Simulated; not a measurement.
## Titanium: the spin part of the Knight shift

Aim: the contact shift that conduction electrons give to the nuclei of Titanium, and how far it is converged.

Main program and level: unnamed code; DFT, PBE, plane-wave PAW, default files (PAW set soft_2), collinear spin, scalar-relativistic.

### 1. The structure

Symmetry: P6_3/mmc, No. 194, hexagonal system. Conventional cell: a = 2.950 Å, b = 2.950 Å, c = 4.680 Å, α = 90.00°, β = 90.00°, γ = 120.00°. Nearest to Ti lie 12 Ti at 2.89 to 2.95 Å.

Structure file:

```cif
data_structure
_symmetry_space_group_name_H-M 'P 1'
_symmetry_Int_Tables_number 1
_cell_length_a 2.9500
_cell_length_b 2.9500
_cell_length_c 4.6800
_cell_angle_alpha 90.000
_cell_angle_beta 90.000
_cell_angle_gamma 120.000
_cell_volume 35.27
loop_
_atom_site_label
_atom_site_type_symbol
_atom_site_fract_x
_atom_site_fract_y
_atom_site_fract_z
_atom_site_occupancy
Ti1 Ti 0.66667 0.33333 0.75000 1
Ti2 Ti 0.33333 0.66667 0.25000 1
```

The cell is an entry of the Crystallography Open Database; it need not be the form that is stable at ambient conditions.

### 2. Applying a field to the spins

A field acting on the spins alone polarises the electrons at the Fermi level, and through exchange the cores. The spin density that this leaves at a nucleus gives the contact field (2μ₀/3) μB ρ_s, and its ratio to B is the isotropic contact shift K; the spin-dipolar anisotropy is not included. The field, 300 T, is far above laboratory fields so that the moment stands clear of numerical noise; it splits the spins by 35 meV, against a smearing of 100 meV. The net moment comes from states near the Fermi level, so the mesh must be dense.

input.yaml

```yaml
crystal:
  lattice:
    - [2.95, 0.0, 0.0]
    - [-1.475, 2.5547749412, 0.0]
    - [0.0, 0.0, 4.68]
  atoms:
    - { symbol: Ti, position: [0.6666666667, 0.3333333333, 0.75] }
    - { symbol: Ti, position: [0.3333333333, 0.6666666667, 0.25] }
kpoints:
  mp_grid: { grid: [21, 21, 12] }
scf:
  lower_state_search: "off"
  occupations: { method: fermi_dirac, width: 0.1 }
  convergence: { dr2_threshold: 1.0e-10 }
hamiltonian:
  xc: pbe
output:
  efg: { contact_densities: true, quadrupole_moments_barn: { Ti: 0.302 } }
  forces: true
  dos: { de: 0.02 }
  write_density: true
  write_potential: true
  elf: true
  volumetric_format: npy
magnetization:
  spin_polarized: true
  magnetic_field: 300
```

Run with:

```sh
$ dft run input.yaml --threads 2 --pin off --max-ram 4096MiB --backend cpu --events-out ev --progress --plain --runs-dir out
```

Numbers of over 12 decimals in the logs are rounded to 6 here.

The log of the run:

```text
[a pick of lines, long numbers rounded; other set-up, energy and force rows are left out]
Functional definition: PBE
Basis set: ecut = 420 eV, 687 PW (Γ), exchange–correlation on 40×40×64 points (8 copies of the dense FFT grid, shifted against one another)
Symmetry: 24 space group operations
k-points: 336 of 5292
SCF iter   1: F=—  HF=-4999.748100 eV  |F-HF|=—  |Δ(HF+E_count)|=         —  Δρ=2.88e-2 (↑2.79e-2 ↓2.88e-2)  dr2=1.22e0  dr2_m=1.49e-4  M=0.032 μB ∫|m|=0.032 μB  β_m=1.00  ethr=3.10e-3  ⟨swp⟩=4.2  Hψ=49939  notcnv=0
preconditioner: auto → none  [metal: Δε(μ)=0.005 eV  Ē_g=3.770 eV  σ=0.100 eV  W_gap=0.01  n_scr=8 (ndim 8)  ℏωp=17.7 eV  f_vac=0.000  D(μ)=1.87/eV (n_scr^D=22)  sad-step TF]
SCF iter   2: F=—  HF=-4995.750147 eV  |F-HF|=—  |Δ(HF+E_count)|=    4.00e0  Δρ=1.00e-1 (↑9.91e-2 ↓1.00e-1)  dr2=1.96e-2  dr2_m=3.20e0  M=4.731 μB ∫|m|=4.731 μB  ethr=3.10e-3  ⟨swp⟩=2.0  Hψ=20308  notcnv=0
SCF iter   3: F=—  HF=-4998.440939 eV  |F-HF|=—  |Δ(HF+E_count)|=         —  Δρ=5.41e-2 (↑5.41e-2 ↓4.05e-2)  dr2=1.96e-1  dr2_m=7.00e-1  M=2.587 μB ∫|m|=2.587 μB  β_m=0.30  ethr=8.17e-5  ⟨swp⟩=2.0  Hψ=23544  notcnv=0
SCF iter   4: F=—  HF=-4998.627039 eV  |F-HF|=—  |Δ(HF+E_count)|=   1.86e-1  Δρ=4.17e-2 (↑4.17e-2 ↓3.77e-2)  dr2=4.16e-2  dr2_m=5.02e-1  M=2.217 μB ∫|m|=2.217 μB  β_m=0.30  ethr=8.17e-5  ⟨swp⟩=2.0  Hψ=24189  notcnv=0
SCF iter   5: F=—  HF=-4998.800582 eV  |F-HF|=—  |Δ(HF+E_count)|=   1.74e-1  Δρ=3.52e-2 (↑3.43e-2 ↓3.52e-2)  dr2=6.18e-3  dr2_m=3.89e-1  M=1.854 μB ∫|m|=1.854 μB  β_m=0.30  ethr=8.17e-5  ⟨swp⟩=2.9  Hψ=24091  notcnv=0
SCF iter   6: F=—  HF=-4998.944183 eV  |F-HF|=—  |Δ(HF+E_count)|=   1.44e-1  Δρ=3.18e-2 (↑3.18e-2 ↓3.12e-2)  dr2=1.15e-3  dr2_m=3.21e-1  M=1.506 μB ∫|m|=1.506 μB  β_m=0.30  ethr=2.58e-5  ⟨swp⟩=2.5  Hψ=22611  notcnv=0
SCF iter   7: F=—  HF=-4999.056249 eV  |F-HF|=—  |Δ(HF+E_count)|=   1.12e-1  Δρ=2.82e-2 (↑2.82e-2 ↓2.80e-2)  dr2=7.09e-4  dr2_m=2.55e-1  M=1.218 μB ∫|m|=1.218 μB  β_m=0.30  ethr=4.80e-6  ⟨swp⟩=2.4  Hψ=20375  notcnv=0
SCF iter   8: F=—  HF=-4999.144096 eV  |F-HF|=—  |Δ(HF+E_count)|=   8.78e-2  Δρ=2.47e-2 (↑2.46e-2 ↓2.47e-2)  dr2=1.68e-4  dr2_m=1.96e-1  M=0.984 μB ∫|m|=0.984 μB  β_m=0.30  ethr=2.95e-6  ⟨swp⟩=2.0  Hψ=20844  notcnv=0
SCF iter   9: F=—  HF=-4999.211151 eV  |F-HF|=—  |Δ(HF+E_count)|=   6.71e-2  Δρ=2.20e-2 (↑2.20e-2 ↓2.10e-2)  dr2=1.94e-3  dr2_m=1.49e-1  M=0.788 μB ∫|m|=0.788 μB  β_m=0.30  ethr=7.00e-7  ⟨swp⟩=2.0  Hψ=21076  notcnv=0
SCF iter  10: F=—  HF=-4999.260149 eV  |F-HF|=—  |Δ(HF+E_count)|=   4.90e-2  Δρ=1.85e-2 (↑1.85e-2 ↓1.77e-2)  dr2=1.10e-3  dr2_m=1.06e-1  M=0.644 μB ∫|m|=0.644 μB  β_m=0.30  ethr=7.00e-7  ⟨swp⟩=2.0  Hψ=21146  notcnv=0
[...]
SCF iter  13: F=—  HF=-4999.365299 eV  |F-HF|=—  |Δ(HF+E_count)|=   4.64e-2  Δρ=4.11e-3 (↑4.11e-3 ↓2.66e-3)  dr2=1.31e-3  dr2_m=3.55e-3  M=0.163 μB ∫|m|=0.163 μB  β_m=0.51  ethr=7.00e-7  ⟨swp⟩=2.0  Hψ=21567  notcnv=0
SCF iter  14: F=—  HF=-4999.368287 eV  |F-HF|=—  |Δ(HF+E_count)|=   2.99e-3  Δρ=5.82e-4 (↑2.94e-4 ↓5.82e-4)  dr2=1.24e-4  dr2_m=3.30e-5  M=0.064 μB ∫|m|=0.064 μB  β_m=0.76  ethr=7.00e-7  ⟨swp⟩=2.0  Hψ=21647  notcnv=0
SCF iter  15: F=—  HF=-4999.368130 eV  |F-HF|=—  |Δ(HF+E_count)|=         —  Δρ=8.84e-4 (↑8.66e-4 ↓8.84e-4)  dr2=3.03e-6  dr2_m=2.46e-4  M=0.039 μB ∫|m|=0.039 μB  β_m=0.76  ethr=5.18e-7  ⟨swp⟩=5.4  Hψ=43766  notcnv=0
SCF iter  16: F=—  HF=-4999.368281 eV  |F-HF|=—  |Δ(HF+E_count)|=   1.51e-4  Δρ=4.79e-4 (↑4.79e-4 ↓4.65e-4)  dr2=3.32e-7  dr2_m=7.19e-5  M=0.051 μB ∫|m|=0.051 μB  β_m=0.88  ethr=1.26e-8  ⟨swp⟩=2.4  Hψ=25376  notcnv=0
SCF iter  17: F=—  HF=-4999.368349 eV  |F-HF|=—  |Δ(HF+E_count)|=   6.82e-5  Δρ=8.24e-5 (↑3.54e-5 ↓8.24e-5)  dr2=3.09e-6  dr2_m=3.46e-7  M=0.063 μB ∫|m|=0.063 μB  β_m=0.74  ethr=1.38e-9  ⟨swp⟩=2.1  Hψ=21558  notcnv=0
SCF iter  18: F=—  HF=-4999.368349 eV  |F-HF|=—  |Δ(HF+E_count)|=   7.32e-7  Δρ=2.01e-5 (↑2.01e-5 ↓1.69e-5)  dr2=2.43e-7  dr2_m=5.02e-8  M=0.064 μB ∫|m|=0.064 μB  β_m=0.65  ethr=1.38e-9  ⟨swp⟩=2.0  Hψ=21506  notcnv=0
SCF iter  19: F=—  HF=-4999.368349 eV  |F-HF|=—  |Δ(HF+E_count)|=   3.35e-9  Δρ=8.88e-6 (↑8.88e-6 ↓8.61e-6)  dr2=2.68e-9  dr2_m=2.40e-8  M=0.064 μB ∫|m|=0.064 μB  β_m=0.83  ethr=1.01e-9  ⟨swp⟩=2.1  Hψ=19249  notcnv=0
SCF iter  20: F=—  HF=-4999.368349 eV  |F-HF|=—  |Δ(HF+E_count)|=   7.53e-8  Δρ=2.11e-6 (↑1.77e-6 ↓2.11e-6)  dr2=9.01e-11  dr2_m=1.20e-9  M=0.064 μB ∫|m|=0.064 μB  β_m=0.91  ethr=1.12e-11  ⟨swp⟩=2.2  Hψ=21619  notcnv=0
SCF iter  21: F=-4999.368349 eV  HF=-4999.368349 eV  |F-HF|=2.82e-11  |Δ(HF+E_count)|=   3.76e-9  Δρ=2.03e-7 (↑2.03e-7 ↓2.01e-7)  dr2=9.97e-13  dr2_m=1.29e-11  M=0.064 μB ∫|m|=0.064 μB  β_m=0.95  ethr=1.00e-12  ⟨swp⟩=5.0  Hψ=44421  notcnv=0
SCF iter  22: F=-4999.368349 eV  HF=-4999.368349 eV  |F-HF|=1.82e-12  |Δ(HF+E_count)|=  4.00e-11  Δρ=4.66e-8 (↑3.75e-8 ↓4.66e-8)  dr2=6.65e-14  dr2_m=5.65e-13  M=0.064 μB ∫|m|=0.064 μB  ethr=1.00e-12  ⟨swp⟩=3.0  Hψ=44927  notcnv=0
SCF converged after 22 iterations
Magnetization: 0.0644 μB (12.0322 up, 11.9678 down)
Absolute magnetization: 0.0644 μB (∫|ρ↑−ρ↓|, with the PAW one-centre terms)
Per-site moments (μB) at R_I (Å): [(0.024918, 1.193860), (0.024918, 1.193860)]
Free energy (F): -4999.368349 eV
Fermi energy:    13.121870 eV
--- Forces (eV/Å), atoms counted from 1 ---
--- PAW observables at the nuclei: V_zz in 10²¹ V/m², potentials from the cell's mean, atoms counted from 1 ---
  atom   1  Ti V_zz =    +1.837804   η = 0.0000   by run symmetry: allowed   C_q = +13.4202 MHz
            electrostatic potential = -2530.942875 V   contact ρ = 56791.430641 e/Å³   contact ρ_s (e/Å³): all electrons -0.014866, valence +0.026007
  atom   2  Ti V_zz =    +1.837804   η = 0.0000   by run symmetry: allowed   C_q = +13.4202 MHz
            electrostatic potential = -2530.942875 V   contact ρ = 56791.430641 e/Å³   contact ρ_s (e/Å³): all electrons -0.014866, valence +0.026007
--- Band table (eV; the first three rows and the last of 672) ---
  k-point 0 ↑: bands = ["-43.7183", "-43.5893", "-20.3018", "-19.6934", "-19.6934", "-19.6260", "-19.5974", "-19.5974", "6.9631", "10.4684", "13.8239", "13.8874", "13.8874", "13.9895", "14.3732", "14.3732", "14.7322", "14.7322"]
  k-point 1 ↑: bands = ["-43.7162", "-43.5915", "-20.2907", "-19.6917", "-19.6917", "-19.6379", "-19.5990", "-19.5990", "7.0211", "10.4377", "13.7226", "13.8577", "13.8577", "13.9574", "14.3414", "14.3414", "14.7988", "14.7988"]
  k-point 2 ↑: bands = ["-43.7098", "-43.5980", "-20.2581", "-19.6870", "-19.6870", "-19.6730", "-19.6039", "-19.6039", "7.1926", "10.3306", "13.4827", "13.7963", "13.7963", "13.8645", "14.2551", "14.2551", "14.9683", "14.9683"]
  k-point 335 ↓: bands = ["-43.5212", "-43.5212", "-20.0697", "-20.0697", "-19.8984", "-19.8984", "-19.6621", "-19.6621", "11.9500", "11.9500", "12.1240", "12.1240", "12.9428", "12.9428", "14.8270", "14.8270", "16.2880", "16.2880"]
```

It took 2.2 min on 2 threads of Arm Neoverse N1, shared host; peak memory 0.58 GiB.

The moment is 0.0644 μB a cell, a spin susceptibility of 59.9 × 10⁻⁶ emu per mole of atoms. With 7.769 T for 1 e/Å³:

```tsv
site	nucleus	contact shift (ppm)	from valence states	rest (mostly cores)
Ti	47Ti	-385	674	-1060
```

The split depends on the files: semicore shells that they treat as valence count in the first part.

Spin density in the ac plane at fractional y = 0.333, with atoms of Ti within 0.2 Å of it.

Ten even steps from '0' (0.08 × 1e-2 e/Å³) to '9' (1.96 × 1e-2 e/Å³):
```
000000000000000
000000001121100
000000002343200
000000013565310
000000024787420
000000125898521
000000024787420
000000013565310
000000002343200
000000001121100
000000000000000
000000000000000
000000000000000
000000000000000
000000000000000
000000000000000
000000000000000
000000000000000
000000000000000
000000000000000
000000000000000
000000000000000
000000000000000
000000000000000
```
Columns run along a (3.0 Å), rows up along c (4.7 Å). Atoms in or near the plane, at fractional coordinates: Ti at (0.67, 0.75).

### 3. Is the response linear?

The shift is a ratio that holds only while the moment grows in step with the field, so the field is doubled.

input.yaml, as its differences from that of step 2:

```diff
@@ -19,9 +19,4 @@
   forces: true
-  dos: { de: 0.02 }
-  write_density: true
-  write_potential: true
-  elf: true
-  volumetric_format: npy
 magnetization:
   spin_polarized: true
-  magnetic_field: 300
+  magnetic_field: 600
```

The log of the run:

```text
[a pick of lines, long numbers rounded; other set-up, energy and force rows are left out]
[...]
Basis set: ecut = 420 eV, 687 PW (Γ), exchange–correlation on 40×40×64 points (8 copies of the dense FFT grid, shifted against one another)
[... 1 set-up line as in the run before ...]
k-points: 336 of 5292
[...]
SCF converged after 20 iterations
Magnetization: 0.1286 μB (12.0643 up, 11.9357 down)
Absolute magnetization: 0.1286 μB (∫|ρ↑−ρ↓|)
Per-site moments (μB) at R_I (Å): [(0.049791, 1.193860), (0.049791, 1.193860)]
Free energy (F): -4999.370025 eV
Fermi energy:    13.119867 eV
--- Forces (eV/Å), atoms counted from 1 ---
[...]
atom   1  Ti V_zz =    +1.832762   η = 0.0000   by run symmetry: allowed   C_q = +13.3834 MHz
[...]
atom   2  Ti V_zz =    +1.832762   η = 0.0000   by run symmetry: allowed   C_q = +13.3834 MHz
[...]
```

Run time: 1.7 min. Hardware: 2 threads; peak memory 0.58 GiB; 91 s of CPU time.

The moment goes from 0.0644 to 0.129 μB, a factor of 2.00, and the shift of Ti from -385 to -384 ppm. The response is linear on all sites, to 3 % of the larger of shift and valence part or 3 ppm; the largest move is +1 ppm, on Ti.

### 4. How settled the numbers are

Each row names what differs in the settings from the first run, the PAW files staying the same unless named (PBE, default files (PAW set soft_2), mesh 21×21×12, fermi dirac smearing of 0.1 eV, cutoff 420 eV, 300 T). Shifts in ppm; times on 2 threads of Arm Neoverse N1, shared host.

```tsv
run	time	χ_s (10⁻⁶ emu/mol)	Ti
first run	2.2 min	59.9	-385
mesh 11×11×6	26 s	62.8	-365
fermi dirac 0.15 eV	2.2 min	69.6	-421
volume × 0.960	1.7 min	55.9	-322
mesh 26×26×14	2.8 min	59.9	-385
```

### 5. Outcome

| Item | Value |
| --- | --- |
| 47Ti contact shift | -385 ppm |
| spin susceptibility | 59.9 × 10⁻⁶ emu per mole of atoms |

The spin part of the Knight shift is -385 ppm on Ti in the first run. Widening the smearing to 0.15 eV changes the shift of Ti by -36 ppm. The finer mesh 26×26×14 changes the shift of Ti by -0 ppm, and no site by over 5 % or 5 ppm, so the mesh is near convergence at this smearing. Over the rows of this table on the first cell the shift spans -421 to -365 ppm on Ti. On Ti the cores give a negative part that outweighs the valence part, as is usual where d states carry the induced moment. 2 further runs of this session (failed, refused or on trial settings) are not shown. The orbital shift is left out; on d- and f-block metals such as Ti it can be large.

[Logs are printed without paths, hosts, clocks, repeated set-up lines and the standing remarks that a program may print on its own settings, such as how far it seeks lower states.]

[Hosts, paths, dates, database ids (printed as entryN), source tags and the programs' standing remarks are cut or masked in the printed files.]
